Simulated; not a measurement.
# Decaying states in the gap of NaYF4, part 3 of 3

Aim: the decay constants that govern tunnelling through NaYF4.

PBE DFT, plane waves, PAW files (the session's first sound run).

So far, gap on the k-mesh (eV): step 2 (band edges, PBE) 7.12; step 6 (r2SCAN, cutoff 500 eV) 7.82.

## (8) The same cell, other settings: output.transmission.temperature = 200.0

This step: PBE DFT, plane waves, PAW files; complex bands by layer matching along the plane's normal; changed: output.transmission.temperature = 200.0.

This run repeats an earlier one, its twin (the complex run, plane (001)), with one setting changed (output.transmission.temperature; files written aside). It is meant to test how the leads' temperature enters. Where the input is shown as a difference, that is against the step before, not the twin.

input.yaml

```yaml
crystal:
  lattice:
    - [3.78100265, 0.0, 0.0]
    - [0.0, 3.78100265, 0.0]
    - [0.0, 0.0, 5.42658271]
  atoms:
    - { symbol: Na, position: [0.0, 0.0, 0.0] }
    - { symbol: "Y", position: [0.5, 0.5, 0.5] }
    - { symbol: F, position: [0.5, 0.0, 0.73387451] }
    - { symbol: F, position: [0.0, 0.5, 0.26612549] }
    - { symbol: F, position: [0.5, 0.0, 0.26612549] }
    - { symbol: F, position: [0.0, 0.5, 0.73387451] }
kpoints:
  mp_grid: { grid: [6, 6, 4] }
scf:
  occupations: { method: fixed }
hamiltonian:
  xc: pbe
output:
  eigenvalues: true
  transmission:
    leads: [[0, 0]]
    kpoints: [[0.0, 0.0], [-0.5, -0.5], [0.5, 0.0]]
    e_range: [-1.0, 8.12]
    de: 0.15
    temperature: 200.0
```

Command:

```bash
$ dft run input.yaml --threads 2 --pin off --max-ram 4096MiB --backend cpu --events-out ev --progress --plain --runs-dir out
```

Numbers of over 12 decimals in the logs are rounded to 6 here.

Output:

```text
[...]
Crystal: 6 atoms, lattice volume = 77.578 Å³
Basis set: ecut = 420 eV, 1491 PW (Γ)
Bands: 30, of which v1, the nominal top of the filled ones, is band 24 counted from 1 (23 counted from 0)
Symmetry: 16 space group operations
[...]
k-points: 30 of 144
[...]
SCF iter   1: F=—  HF=-8579.508882 eV  |F-HF|=—  |Δ(HF+E_count)|=         —  Δρ=7.66e-4  dr2=2.47e-4  ethr=1.77e-3  ⟨swp⟩=4.1  Hψ=3395  notcnv=0  defer=101
[...]
SCF iter   6: F=-8579.509841 eV  HF=-8579.509841 eV  |F-HF|=9.72e-9  |Δ(HF+E_count)|=   1.48e-7  Δρ=2.82e-6  dr2=4.04e-9  ethr=1.53e-10  ⟨swp⟩=6.7  Hψ=3575  notcnv=0
SCF 1 converged in 6 iterations: F = -8579.509841 eV  dr2 = 4.04e-9
[...]
transmission: 10 of 30 steps passed
transmission: 20 of 30 steps passed
transmission: 30 of 30 steps passed
SCF converged after 6 iterations
Free energy (F): -8579.509841 eV
[...]
Internal energy: -8579.509841 eV  (E = F + TS)
E sigma→0 (E₀):  -8579.509841 eV
Fermi energy:    3.479580 eV
[...]
--- Band table (eV; the first three rows and the last of 30) ---
  k-point 0: bands = [... 20 lower, 2.8821, 2.9498, 2.9498, 3.1963, 10.6012, 10.7477, 11.4746, 13.5267, ... 2 higher]
  k-point 1: bands = [... 20 lower, 2.8975, 2.9323, 2.9409, 2.9409, 10.8349, 11.1616, 11.4803, 13.6489, ... 2 higher]
  k-point 2: bands = [... 20 lower, 2.9227, 2.9227, 2.9230, 2.9230, 10.9448, 11.4860, 12.4906, 12.5795, ... 2 higher]
  k-point 29: bands = [... 20 lower, 2.1855, 2.7652, 3.3124, 3.4157, 10.8324, 11.6564, 12.4190, 12.4190, ... 2 higher]
--- Transmission ---
  basis      : 121 plane waves across, 10 finite elements along
  points     : 3, as listed
[...]
crystal 0  : F4Na1Y1, at the sites [0, 0], period 5.4266 Å: whole cells are its period
[...]
channels       : 0.000000e0 a spin
[...]
slowest decay  : 0.5260 /Å at (0.0000, 0.0000)
```

It took 35 s on 2 threads of Intel Xeon Platinum 8488C (Sapphire Rapids), shared host; peak memory 0.49 GiB; 25 s of CPU time.

A gap read on the k-mesh alone can miss the band edges.

Numbers from this step:

```
free energy                                               : -8579.5098 eV
Fermi energy                                              : 3.480 eV
gap on the k-mesh                                         : 7.122 eV
level to which the leads are filled                       : 3.561 eV from the Fermi level
decay constant at the filling level, zone centre          : 0.5260 Å⁻¹
decay constant at the filling level, slowest listed point : 0.526 Å⁻¹
```

K parallel (0, 0); values up to 1.5 1/Å, a degenerate pair printed once or twice; energies at which all values exceed this have no row. Im kz of the slowest decaying states against energy, zero at the highest filled level on the SCF mesh:

| energy (eV) | decay 1 (Å⁻¹) | decay 2 (Å⁻¹) | decay 3 (Å⁻¹) | decay 4 (Å⁻¹) |
| --- | --- | --- | --- | --- |
| -1.00 | 0.133 | 0.782 | 0.821 | 1.27 |
| -0.70 | 0.533 | 0.685 | 1.25 | - |
| -0.25 | 0.0979 | 0.242 | 0.702 | 0.857 |
| 0.05 | 0.288 | 0.315 | 0.807 | 1.02 |
| 0.50 | 0.388 | 0.414 | 0.895 | 1.15 |
| 0.80 | 0.423 | 0.469 | 0.935 | 1.16 |
| 1.10 | 0.451 | 0.513 | 0.967 | 1.14 |
| 1.55 | 0.482 | 0.564 | 1.00 | 1.11 |
| 1.85 | 0.498 | 0.592 | 1.02 | 1.09 |
| 2.30 | 0.515 | 0.625 | 1.05 | 1.05 |
| 2.60 | 0.522 | 0.643 | 1.03 | 1.06 |
| 2.90 | 0.526 | 0.658 | 1.01 | 1.08 |
| 3.35 | 0.527 | 0.677 | 0.967 | 1.09 |
| 3.65 | 0.524 | 0.686 | 0.940 | 1.10 |
| 4.10 | 0.514 | 0.697 | 0.898 | 1.11 |
| 4.40 | 0.503 | 0.702 | 0.867 | 1.11 |
| 4.70 | 0.489 | 0.706 | 0.835 | 1.11 |
| 5.15 | 0.460 | 0.708 | 0.782 | 1.12 |
| 5.45 | 0.435 | 0.708 | 0.742 | 1.12 |
| 5.90 | 0.386 | 0.674 | 0.705 | 1.11 |
| 6.20 | 0.344 | 0.619 | 0.700 | 1.11 |
| 6.50 | 0.289 | 0.552 | 0.694 | 1.11 |
| 6.95 | 0.158 | 0.395 | 0.681 | 1.10 |
| 7.25 | 0.100 | 0.670 | 1.08 | 1.09 |
| 7.70 | 0.326 | 0.649 | 0.880 | 1.08 |
| 8.00 | 0.433 | 0.630 | 1.06 | 1.10 |

K parallel (-0.5, -0.5); values up to 1.5 1/Å, a degenerate pair printed once or twice; energies at which all values exceed this have no row. Im kz of the slowest decaying states against energy, zero at the highest filled level on the SCF mesh:

| energy (eV) | decay 1 (Å⁻¹) | decay 2 (Å⁻¹) | decay 3 (Å⁻¹) | decay 4 (Å⁻¹) |
| --- | --- | --- | --- | --- |
| -1.00 | 0.500 | 0.638 | 0.666 | 1.09 |
| -0.55 | 0.190 | 0.498 | 0.730 | 0.734 |
| -0.10 | 0.172 | 0.409 | 0.776 | 0.805 |
| 0.05 | 0.363 | 0.453 | 0.789 | 0.825 |
| 0.35 | 0.523 | 0.790 | 0.810 | 0.860 |
| 0.80 | 0.601 | 0.834 | 0.904 | 1.03 |
| 1.25 | 0.659 | 0.852 | 0.937 | 1.11 |
| 1.70 | 0.706 | 0.863 | 0.962 | 1.15 |
| 2.15 | 0.744 | 0.869 | 0.976 | 1.18 |
| 2.60 | 0.775 | 0.870 | 0.981 | 1.21 |
| 3.05 | 0.802 | 0.867 | 0.975 | 1.22 |
| 3.50 | 0.826 | 0.859 | 0.959 | 1.23 |
| 3.95 | 0.846 | 0.847 | 0.931 | 1.24 |
| 4.40 | 0.829 | 0.866 | 0.893 | 1.24 |
| 4.85 | 0.805 | 0.847 | 0.884 | 1.24 |
| 5.30 | 0.773 | 0.791 | 0.903 | 1.21 |
| 5.75 | 0.727 | 0.731 | 0.923 | 1.15 |
| 6.20 | 0.651 | 0.671 | 0.946 | 1.08 |
| 6.65 | 0.560 | 0.576 | 0.972 | 0.996 |
| 7.10 | 0.355 | 0.440 | 0.901 | 1.000 |
| 7.55 | 0.243 | 0.404 | 0.795 | 1.03 |
| 8.00 | 0.595 | 0.671 | 1.05 | 1.13 |

K parallel (0.5, 0); values up to 1.5 1/Å, a degenerate pair printed once or twice; energies at which all values exceed this have no row. Im kz of the slowest decaying states against energy, zero at the highest filled level on the SCF mesh:

| energy (eV) | decay 1 (Å⁻¹) | decay 2 (Å⁻¹) | decay 3 (Å⁻¹) | decay 4 (Å⁻¹) |
| --- | --- | --- | --- | --- |
| -1.00 | 0.120 | 0.474 | 0.474 | 0.517 |
| -0.55 | 0.157 | 0.679 | 0.707 | 0.760 |
| -0.10 | 0.270 | 0.378 | 0.790 | 0.822 |
| 0.05 | 0.321 | 0.420 | 0.819 | 0.852 |
| 0.35 | 0.393 | 0.488 | 0.867 | 0.902 |
| 0.80 | 0.467 | 0.564 | 0.925 | 0.958 |
| 1.25 | 0.519 | 0.620 | 0.970 | 0.995 |
| 1.70 | 0.557 | 0.664 | 1.01 | 1.02 |
| 2.15 | 0.586 | 0.699 | 1.02 | 1.04 |
| 2.60 | 0.606 | 0.728 | 1.02 | 1.06 |
| 3.05 | 0.621 | 0.751 | 0.998 | 1.08 |
| 3.50 | 0.630 | 0.770 | 0.970 | 1.10 |
| 3.95 | 0.633 | 0.786 | 0.936 | 1.11 |
| 4.40 | 0.631 | 0.798 | 0.896 | 1.12 |
| 4.85 | 0.622 | 0.808 | 0.854 | 1.13 |
| 5.30 | 0.603 | 0.809 | 0.816 | 1.13 |
| 5.75 | 0.570 | 0.765 | 0.823 | 1.14 |
| 6.20 | 0.518 | 0.724 | 0.828 | 1.14 |
| 6.65 | 0.435 | 0.685 | 0.832 | 1.09 |
| 7.10 | 0.291 | 0.647 | 0.837 | 1.03 |
| 7.55 | 0.606 | 0.843 | 0.923 | 1.05 |
| 8.00 | 0.199 | 0.484 | 0.556 | 0.851 |

The temperature enters the conductance and not T(E) itself. No conductance was computed here for it to change.

## (9) Outcome

```yaml
band_gap: 7.12 eV
least_decay_constant_at_mid_gap_normal_to_001: 0.526 Å⁻¹
least_decay_constant_at_mid_gap_normal_to_100: 0.539 Å⁻¹
least_decay_constant_on_a_mesh_normal_to_001: 0.525 Å⁻¹
least_decay_constant_r2scan: 0.550 Å⁻¹
```

With PBE, the slowest decay at the wavevectors tried is κ = 0.526 Å⁻¹, normal to (001). Through such a film the transmission near mid-gap falls as exp(−2κd), a factor of ten every 2.2 Å. The directions tried decay at nearly the same rate. A free electron under a barrier of half the gap would need a mass of 0.30 mₑ to decay at this rate. With r2SCAN the gap goes from 7.12 to 7.82 eV and the decay constant, over the first 2 listed wavevectors, from 0.526 to 0.550 Å⁻¹. A semilocal functional narrows gaps, so real decay constants are likely larger.

[Logs are printed without paths, hosts, clocks, repeated set-up lines and the standing remarks that a program may print on its own settings, such as how far it seeks lower states.]

[Hosts, paths, dates, database ids (printed as entryN), source tags and the programs' standing remarks are cut or masked in the printed files.]
